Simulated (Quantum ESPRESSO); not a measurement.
# PbF2 (Fluorocronite): converging a phonon run, part 2 of 4

Which settings are enough for the phonons of PbF2 (Fluorocronite)?

Quantum ESPRESSO 7.5; DFT LDA, scalar-relativistic, plane waves, PseudoDojo norm-conserving pseudopotentials.

So far. Step 2 (A first look): A gap of 4.3 eV opens on this mesh, so the crystal is taken as an insulator; the start stands at -4.5 GPa. Step 4 (Self-consistent run for the response): The cell stands at -0.0060 GPa, close enough for phonons. The relaxed cell has a = 5.811 Å (conventional setting).

The database entry behind the starting cell differs from later determinations by our own check (0.1 to 0.3 % short, probably kX units), so it need not match the best structure at ambient conditions.

## Step 5: Linear response at Γ

At q = 0 one unit cell holds all displacements; symmetry groups them into irreducible representations that are solved one by one. The response to a field gives ε∞ and the Born charges, which polar modes need.

Contents of ph.in:

```
phonons
&inputph
   prefix = 'x'
   outdir = './tmp'
   fildyn = 'g.dyn'
   tr2_ph = 1.0d-18
   epsil = .true.
/
0.000000000000 0.000000000000 0.000000000000
```

Launch:

```
OMP_NUM_THREADS=1 mpirun -n 4 ph.x -nk 4 -in ph.in > ph.out
```

The program printed:

```text
[banners, grids, parts of the stress and lines that vanish by symmetry left out]
[banner, memory and clock lines left out]
Program PHONON v.7.5

     ./tmp/x.save/

     IMPORTANT: XC functional enforced from input :
     Exchange-correlation= PW
                           (   1   4   0   0   0   0   0)
     Any further DFT definition will be discarded
     Please, verify this is what you really want

     G-vector sticks info

     Reading collected, re-writing distributed wavefunctions in ./tmp/

     Number and degeneracy of irreps per q-point
       N         xq(1)         xq(2)         xq(3)   N irreps
       1   0.000000000   0.000000000   0.000000000       3
        3   3   3

     Calculation of q =    0.0000000   0.0000000   0.0000000

     phonons

     bravais-lattice index     =            2
     lattice parameter (alat)  =      10.9813  a.u.
     unit-cell volume          =     331.0564 (a.u.)^3
     number of atoms/cell      =            3
     number of atomic types    =            2
     kinetic-energy cut-off    =      84.0000  Ry
     charge density cut-off    =     336.0000  Ry
     convergence threshold     =      1.0E-18
     beta                      =       0.7000
     number of iterations used =            4
     Exchange-correlation= PW
                           (   1   4   0   0   0   0   0)

     celldm(1)=   10.98131  celldm(2)=    0.00000  celldm(3)=    0.00000
     celldm(4)=    0.00000  celldm(5)=    0.00000  celldm(6)=    0.00000

     crystal axes: (cart. coord. in units of alat)
               a(1) = ( -0.5000  0.0000  0.5000 )
               a(2) = (  0.0000  0.5000  0.5000 )
               a(3) = ( -0.5000  0.5000  0.0000 )

     reciprocal axes: (cart. coord. in units 2 pi/alat)
               b(1) = ( -1.0000 -1.0000  1.0000 )
               b(2) = (  1.0000  1.0000  1.0000 )
               b(3) = ( -1.0000  1.0000 -1.0000 )

     Atoms inside the unit cell:

     Cartesian axes

     site n.  atom      mass           positions (alat units)
        1  Pb    207.2000   tau(    1) = (    0.00000    0.00000    0.00000  )
        2  F      18.9984   tau(    2) = (   -0.75000    0.75000    0.75000  )
        3  F      18.9984   tau(    3) = (   -0.25000    0.25000    0.25000  )

     Computing dynamical matrix for
                    q = (   0.0000000   0.0000000   0.0000000 )

     49 Sym.Ops. (with q -> -q+G )

     G cutoff = 1026.3313  (  34333 G-vectors)     FFT grid: ( 45, 45, 45)
     number of k points=    29
                       cart. coord. in units 2pi/alat
        k(    1) = (   0.0000000   0.0000000   0.0000000), wk =   0.0039062
        k(    2) = (  -0.1250000   0.1250000  -0.1250000), wk =   0.0312500
        k(    3) = (  -0.2500000   0.2500000  -0.2500000), wk =   0.0312500
        [... further k-points left out ...]

     PseudoPot. # 1 for Pb read from file:
     ./pseudo/Pb.upf
     Pseudo is Norm-conserving + core correction, Zval = 14.0
     Using radial grid of 1638 points,  6 beta functions with:
                l(1) =   0
                l(2) =   0
                l(3) =   1
                l(4) =   1
                l(5) =   2
                l(6) =   2

     PseudoPot. # 2 for F  read from file:
     ./pseudo/F.upf
     Pseudo is Norm-conserving + core correction, Zval =  7.0
     Using radial grid of  824 points,  5 beta functions with:
                l(1) =   0
                l(2) =   0
                l(3) =   1
                l(4) =   1
                l(5) =   2

     Mode symmetry, O_h (m-3m)  point group:

     Electric field:
     Dielectric constant
     Born effective charges as d Force / d E

     Atomic displacements:
     There are    3 irreducible representations

     Representation     1      3 modes -  To be done

     Representation     2      3 modes -  To be done

     Representation     3      3 modes -  To be done

     Alpha used in Ewald sum =   2.8000

     Electric Fields Calculation

      iter #   1   av.it.:   7.4
      thresh= 1.000E-02 alpha_mix =  0.700 |ddv_scf|^2 =  1.289E-07

      iter #   2   av.it.:  13.9
      thresh= 3.590E-05 alpha_mix =  0.700 |ddv_scf|^2 =  7.504E-08

      iter #   3   av.it.:  13.2
      thresh= 2.739E-05 alpha_mix =  0.700 |ddv_scf|^2 =  9.090E-11

      iter #   4   av.it.:  14.0
      thresh= 9.534E-07 alpha_mix =  0.700 |ddv_scf|^2 =  7.299E-13

      iter #   5   av.it.:  13.7
      thresh= 8.544E-08 alpha_mix =  0.700 |ddv_scf|^2 =  3.532E-14

      iter #   6   av.it.:  13.5
      thresh= 1.879E-08 alpha_mix =  0.700 |ddv_scf|^2 =  7.609E-17

      iter #   7   av.it.:  14.0
      thresh= 8.723E-10 alpha_mix =  0.700 |ddv_scf|^2 =  1.868E-18

      iter #   8   av.it.:  14.3
      thresh= 1.367E-10 alpha_mix =  0.700 |ddv_scf|^2 =  1.325E-20

     End of electric fields calculation

          Dielectric constant in cartesian axis

          (       3.444144047       0.000000000       0.000000000 )
          (       0.000000000       3.444144047      -0.000000000 )
          (       0.000000000      -0.000000000       3.444144047 )

          Effective charges (d Force / dE) in cartesian axis without acoustic sum rule applied (asr)

           atom    1  Pb    Mean Z*:        3.22652
      Ex  (        3.22652       -0.00000        0.00000 )
      Ey  (        0.00000        3.22652        0.00000 )
      Ez  (        0.00000       -0.00000        3.22652 )
           atom    2  F     Mean Z*:       -1.61300
      Ex  (       -1.61300       -0.00000       -0.00000 )
      Ey  (       -0.00000       -1.61300        0.00000 )
      Ez  (       -0.00000        0.00000       -1.61300 )
           atom    3  F     Mean Z*:       -1.61300
      Ex  (       -1.61300       -0.00000       -0.00000 )
      Ey  (       -0.00000       -1.61300        0.00000 )
      Ez  (       -0.00000        0.00000       -1.61300 )

          Effective charges Sum: Mean:        0.00051
              0.00051        0.00000       -0.00000
             -0.00000        0.00051        0.00000
             -0.00000        0.00000        0.00051

          Effective charges (d Force / dE) in cartesian axis with asr applied:
           atom    1  Pb    Mean Z*:        3.22635
      E*x (        3.22635        0.00000        0.00000 )
      E*y (        0.00000        3.22635       -0.00000 )
      E*z (        0.00000       -0.00000        3.22635 )
           atom    2  F     Mean Z*:       -1.61317
      E*x (       -1.61317       -0.00000       -0.00000 )
      E*y (       -0.00000       -1.61317        0.00000 )
      E*z (       -0.00000        0.00000       -1.61317 )
           atom    3  F     Mean Z*:       -1.61317
      E*x (       -1.61317        0.00000       -0.00000 )
      E*y (       -0.00000       -1.61317        0.00000 )
      E*z (       -0.00000        0.00000       -1.61317 )

     Representation #   1 modes #   1   2   3

     Self-consistent Calculation

      iter #   1   av.it.:   7.9
      thresh= 1.000E-02 alpha_mix =  0.700 |ddv_scf|^2 =  7.806E-07

      iter #   2   av.it.:  13.8
      thresh= 8.835E-05 alpha_mix =  0.700 |ddv_scf|^2 =  9.700E-09

      iter #   3   av.it.:  13.9
      thresh= 9.849E-06 alpha_mix =  0.700 |ddv_scf|^2 =  3.370E-11

      iter #   4   av.it.:  14.4
      thresh= 5.805E-07 alpha_mix =  0.700 |ddv_scf|^2 =  1.343E-13

      iter #   5   av.it.:  14.2
      thresh= 3.665E-08 alpha_mix =  0.700 |ddv_scf|^2 =  7.170E-16

      iter #   6   av.it.:  14.1
      thresh= 2.678E-09 alpha_mix =  0.700 |ddv_scf|^2 =  1.117E-17

[...]
End of self-consistent calculation

     Convergence has been achieved

     Representation #   2 modes #   4   5   6

     Self-consistent Calculation

[...]
End of self-consistent calculation

     Convergence has been achieved

     Representation #   3 modes #   7   8   9

     Self-consistent Calculation

[...]
iter #   2   av.it.:  14.3
      thresh= 1.413E-04 alpha_mix =  0.700 |ddv_scf|^2 =  1.195E-06

      iter #   3   av.it.:  13.5
      thresh= 1.093E-04 alpha_mix =  0.700 |ddv_scf|^2 =  6.442E-10

      iter #   4   av.it.:  13.7
      thresh= 2.538E-06 alpha_mix =  0.700 |ddv_scf|^2 =  9.510E-12

      iter #   5   av.it.:  13.7
      thresh= 3.084E-07 alpha_mix =  0.700 |ddv_scf|^2 =  6.755E-14

      iter #   6   av.it.:  13.9
      thresh= 2.599E-08 alpha_mix =  0.700 |ddv_scf|^2 =  3.258E-16

      iter #   7   av.it.:  13.6
      thresh= 1.805E-09 alpha_mix =  0.700 |ddv_scf|^2 =  1.065E-18

      iter #   8   av.it.:  14.1
      thresh= 1.032E-10 alpha_mix =  0.700 |ddv_scf|^2 =  6.251E-20

     End of self-consistent calculation

     Convergence has been achieved

     Number of q in the star =    1
     List of q in the star:
          1   0.000000000   0.000000000   0.000000000

          Dielectric constant in cartesian axis

          (       3.444144047       0.000000000       0.000000000 )
          (       0.000000000       3.444144047      -0.000000000 )
          (       0.000000000      -0.000000000       3.444144047 )

          Effective charges (d Force / dE) in cartesian axis without acoustic sum rule applied (asr)

           atom    1  Pb    Mean Z*:        3.22652
      Ex  (        3.22652       -0.00000        0.00000 )
      Ey  (        0.00000        3.22652        0.00000 )
      Ez  (        0.00000       -0.00000        3.22652 )
           atom    2  F     Mean Z*:       -1.61300
      Ex  (       -1.61300       -0.00000       -0.00000 )
      Ey  (       -0.00000       -1.61300        0.00000 )
      Ez  (       -0.00000        0.00000       -1.61300 )
           atom    3  F     Mean Z*:       -1.61300
      Ex  (       -1.61300       -0.00000       -0.00000 )
      Ey  (       -0.00000       -1.61300        0.00000 )
      Ez  (       -0.00000        0.00000       -1.61300 )

          Effective charges Sum: Mean:        0.00051
              0.00051        0.00000       -0.00000
             -0.00000        0.00051        0.00000
             -0.00000        0.00000        0.00051

          Effective charges (d Force / dE) in cartesian axis with asr applied:
           atom    1  Pb    Mean Z*:        3.22635
      E*x (        3.22635        0.00000        0.00000 )
      E*y (        0.00000        3.22635       -0.00000 )
      E*z (        0.00000       -0.00000        3.22635 )
           atom    2  F     Mean Z*:       -1.61317
      E*x (       -1.61317       -0.00000       -0.00000 )
      E*y (       -0.00000       -1.61317        0.00000 )
      E*z (       -0.00000        0.00000       -1.61317 )
           atom    3  F     Mean Z*:       -1.61317
      E*x (       -1.61317        0.00000       -0.00000 )
      E*y (       -0.00000       -1.61317        0.00000 )
      E*z (       -0.00000        0.00000       -1.61317 )

     Diagonalizing the dynamical matrix

     q = (    0.000000000   0.000000000   0.000000000 )

 **************************************************************************
     freq (    1) =      -0.021145 [THz] =      -0.705337 [cm-1]
     freq (    2) =      -0.021145 [THz] =      -0.705337 [cm-1]
     freq (    3) =      -0.021145 [THz] =      -0.705337 [cm-1]
     freq (    4) =       3.935763 [THz] =     131.282936 [cm-1]
     freq (    5) =       3.935763 [THz] =     131.282936 [cm-1]
     freq (    6) =       3.935763 [THz] =     131.282936 [cm-1]
     freq (    7) =       7.848642 [THz] =     261.802512 [cm-1]
     freq (    8) =       7.848642 [THz] =     261.802512 [cm-1]
     freq (    9) =       7.848642 [THz] =     261.802512 [cm-1]
 **************************************************************************

     Mode symmetry, O_h (m-3m)  point group:

     freq (   1-   3) =         -0.7  [cm-1]   --> T_1u G_15  G_4- I
     freq (   4-   6) =        131.3  [cm-1]   --> T_1u G_15  G_4- I
     freq (   7-   9) =        261.8  [cm-1]   --> T_2g G_25' G_5+ R
```

It took 6.1 min on 4 MPI ranks of Arm Neoverse V1, shared host; 24 min of CPU time.

This step gave:

* miss of the charge sum rule: 5.20e-4 e
* largest acoustic frequency at the zone centre before the sum rule: -0.71 cm⁻¹
* highest optical zone-centre mode (no LO-TO term): 261.8 cm⁻¹
* lowest optical zone-centre mode: 131.3 cm⁻¹
* mean high-frequency dielectric constant: 3.444
* largest Born charge in size (third of the trace): 3.227 e

Born charge (rows field, columns displacement), before the sum rule (e), principal values of the symmetric part by kind of site:

| atom | atoms with these values | low | middle | high | mean |
| --- | --- | --- | --- | --- | --- |
| Pb1 | 1 | 3.23 | 3.23 | 3.23 | 3.23 |
| F2 | 2 | -1.61 | -1.61 | -1.61 | -1.61 |

In full for Pb1:

```
3.23 0.00 0.00
0.00 3.23 0.00
0.00 0.00 3.23
```

High-frequency dielectric tensor:

```
3.44 0.00 0.00
0.00 3.44 0.00
0.00 0.00 3.44
```

The acoustic modes at Γ come out as far as 0.7 cm⁻¹ from zero, where they should vanish, a small numerical error; the Born charges miss their sum rule by 5.2e-4 e, which is good.

## Step 6: Modes with the sum rule

A rigid shift of the crystal must cost nothing, but grids and finite bases break this; the acoustic sum rule is imposed before the matrix is diagonalised again. With Born charges the intensities follow, and the static dielectric tensor.

Contents of dynmat.in:

```
&input
   fildyn = 'g.dyn'
   asr = 'simple'
   fileig = 'dynmat.eig'
   lperm = .true.
/
```

Launch:

```
dynmat.x -in dynmat.in > dynmat.out
```

The program printed:

```text
[banner, memory and clock lines left out]
Program DYNMAT v.7.5

     Reading Dynamical Matrix from file g.dyn
     ...Force constants read
     ...epsilon and Z* read
     A direction for q was not specified:TO-LO splitting will be absent

     Polarizability (A^3 units)
     multiply by 0.551051 for Clausius-Mossotti correction
         9.541626    0.000000    0.000000
         0.000000    9.541626   -0.000000
         0.000000   -0.000000    9.541626

     IR activities are in (D/A)^2/amu units

# mode   [cm-1]    [THz]      IR
    1     -0.00   -0.0000    0.0000
    2     -0.00   -0.0000    0.0000
    3      0.00    0.0000    0.0000
    4    131.28    3.9357    7.4794
    5    131.28    3.9357    7.4794
    6    131.28    3.9357    7.4794
    7    261.80    7.8486    0.0000
    8    261.80    7.8486    0.0000
    9    261.80    7.8486    0.0000

Electronic dielectric permittivity tensor (relative, adimensional)
         3.444144    0.000000    0.000000
         0.000000    3.444144   -0.000000
         0.000000   -0.000000    3.444144

 ... with zone-center polar mode contributions
        22.311269    0.000000    0.000000
         0.000000   22.311269    0.000000
        -0.000000    0.000000   22.311269

[end of the log left out, with the tail of the file of modes that dynmat.x writes under the same name]
```

It took 0.46 s on 1 thread.

Read from the output:

```yaml
mean_static_dielectric_constant: 22.31
```

Unit eigenvectors of the mass-weighted matrix after the sum rule; no LO-TO term. The modes at Γ (shares of kinetic energy by element, %):

| mode | frequency (cm⁻¹) | symmetry | Pb % | F % |
| --- | --- | --- | --- | --- |
| 1 | 0.0 | acoustic | 85 | 15 |
| 2 | 0.0 | acoustic | 85 | 15 |
| 3 | 0.0 | acoustic | 85 | 15 |
| 4 | 131.3 | T1u | 15 | 85 |
| 5 | 131.3 | T1u | 15 | 85 |
| 6 | 131.3 | T1u | 15 | 85 |
| 7 | 261.8 | T2g | 0 | 100 |
| 8 | 261.8 | T2g | 0 | 100 |
| 9 | 261.8 | T2g | 0 | 100 |

Displacements in mode 6 (131.3 cm⁻¹), the largest set to 1:
```
Pb1 -0.05  0.05 -0.18
F2   0.27 -0.28  1.00
F3   0.27 -0.28  1.00
```

Displacements in mode 8 (261.8 cm⁻¹), the largest set to 1:
```
Pb1  0.00  0.00  0.00
F2  -0.12  1.00  0.00
F3   0.12 -1.00  0.00
```

Degenerate modes summed, no LO-TO term. Infrared lines, with heights relative to the strongest:

| position (cm⁻¹) | lines merged | label | IR intensity, relative |
| --- | --- | --- | --- |
| 131 | 3 | T1u | 100 |
| 262 | 3 | T2g | 0.0 |

Static dielectric tensor (ions relaxed, fixed cell):

```
22.31  0.00  0.00
 0.00 22.31  0.00
 0.00  0.00 22.31
```

The rule moves no optical mode by more than 0.1 cm⁻¹.

## Step 7: The LO-TO splitting (1 0 0)

A longitudinal polar mode sets up a macroscopic field that stiffens it; the term hangs on the direction from which q goes to zero.

Contents of dynmat.in:

```
&input
   fildyn = 'g.dyn'
   asr = 'simple'
   fileig = 'dynmat.eig'
   q(1) = 1.0
   q(2) = 0.0
   q(3) = 0.0
/
```

Launch:

```
dynmat.x -in dynmat.in > dynmat.out
```

The program printed:

```text
[banner, memory and clock lines left out]
Program DYNMAT v.7.5

     Reading Dynamical Matrix from file g.dyn
     ...Force constants read
     ...epsilon and Z* read

     Polarizability (A^3 units)
     multiply by 0.551051 for Clausius-Mossotti correction
         9.541626    0.000000    0.000000
         0.000000    9.541626   -0.000000
         0.000000   -0.000000    9.541626

     IR activities are in (D/A)^2/amu units

# mode   [cm-1]    [THz]      IR
    1     -0.00   -0.0000    0.0000
    2     -0.00   -0.0000    0.0000
    3     -0.00   -0.0000    0.0000
    4    131.28    3.9357    7.4794
    5    131.28    3.9357    7.4794
    6    261.80    7.8486    0.0000
    7    261.80    7.8486    0.0000
    8    261.80    7.8486    0.0000
    9    334.14   10.0172    7.4794

[end of the log left out, with the tail of the file of modes that dynmat.x writes under the same name]
```

It took 0.46 s on 1 thread.

Numbers from this step:

- highest mode moved by the LO-TO term: 334.1 cm⁻¹

Zone-centre frequencies as printed; negative means imaginary. Modes:

| mode | frequency (cm⁻¹) |
| --- | --- |
| 1 | 0 |
| 2 | 0 |
| 3 | 0 |
| 4 | 131.3 |
| 5 | 131.3 |
| 6 | 261.8 |
| 7 | 261.8 |
| 8 | 261.8 |
| 9 | 334.1 |

The field moves one mode, from 131 to 334 cm⁻¹; the others stay.

## Step 8: Ground state, k mesh 2×2×2

The response is a sum over the zone, so the k mesh is scanned at a fixed cell.

Contents of scf.in:

```
&control
   calculation = 'scf'
   prefix = 'x'
   outdir = './tmp'
   pseudo_dir = './pseudo'
   tprnfor = .true.
   tstress = .true.
/
&system
   ibrav = 2
   celldm(1) = 10.98130646
   nat = 3
   ntyp = 2
   ecutwfc = 84.0
   occupations = 'fixed'
   nbnd = 16
/
&electrons
   conv_thr = 1.0d-12
   mixing_beta = 0.7
   electron_maxstep = 100
/
ATOMIC_SPECIES
 Pb    207.2000  Pb.upf
 F      18.9984  F.upf
ATOMIC_POSITIONS crystal
 Pb     0.000000000   0.000000000   0.000000000
 F      0.750000000   0.750000000   0.750000000
 F      0.250000000   0.250000000   0.250000000
K_POINTS automatic
 2 2 2 0 0 0
```

Launch:

```
OMP_NUM_THREADS=1 mpirun -n 4 pw.x -nk 2 -in scf.in > scf.out
```

The program printed:

```text
[banners, grids, parts of the stress and lines that vanish by symmetry left out]
[banner, memory and clock lines left out]
Program PWSCF v.7.5

[...]
kinetic-energy cutoff     =      84.0000  Ry
     charge density cutoff     =     336.0000  Ry
     scf convergence threshold =      1.0E-12
[...]
Exchange-correlation= SLA  PW   NOGX NOGC
                           (   1   4   0   0   0   0   0)
[...]
48 Sym. Ops., with inversion, found
[...]
number of k points=     3
[...]
End of self-consistent calculation
[...]
highest occupied, lowest unoccupied level (ev):     5.7243   10.0266
!    total energy              =    -238.99521679 Ry
[...]
convergence has been achieved in  17 iterations
[...]
atom    1 type  1   force =     0.00000000    0.00000000    0.00000000
     atom    2 type  2   force =     0.00000000    0.00000000   -0.00000000
     atom    3 type  2   force =     0.00000000    0.00000000    0.00000000
     Total force =     0.000000     Total SCF correction =     0.000000
[...]
total   stress  (Ry/bohr**3)                   (kbar)     P=        5.05
[...]
XML data file, charge density, pseudopotentials, collected wavefunctions
```

Run time: 3.1 s. Hardware: 4 MPI ranks; 12 s of CPU time.

(Part 2 of 4 ends here.)

[Host names and launcher messages were left out of these logs when they were recorded.]

[Logs are printed without paths, hosts, clocks, repeated set-up lines and the standing remarks that a program may print on its own settings, such as how far it seeks lower states.]

[Hosts, paths, dates, database ids (printed as entryN), source tags and the programs' standing remarks are cut or masked in the printed files.]
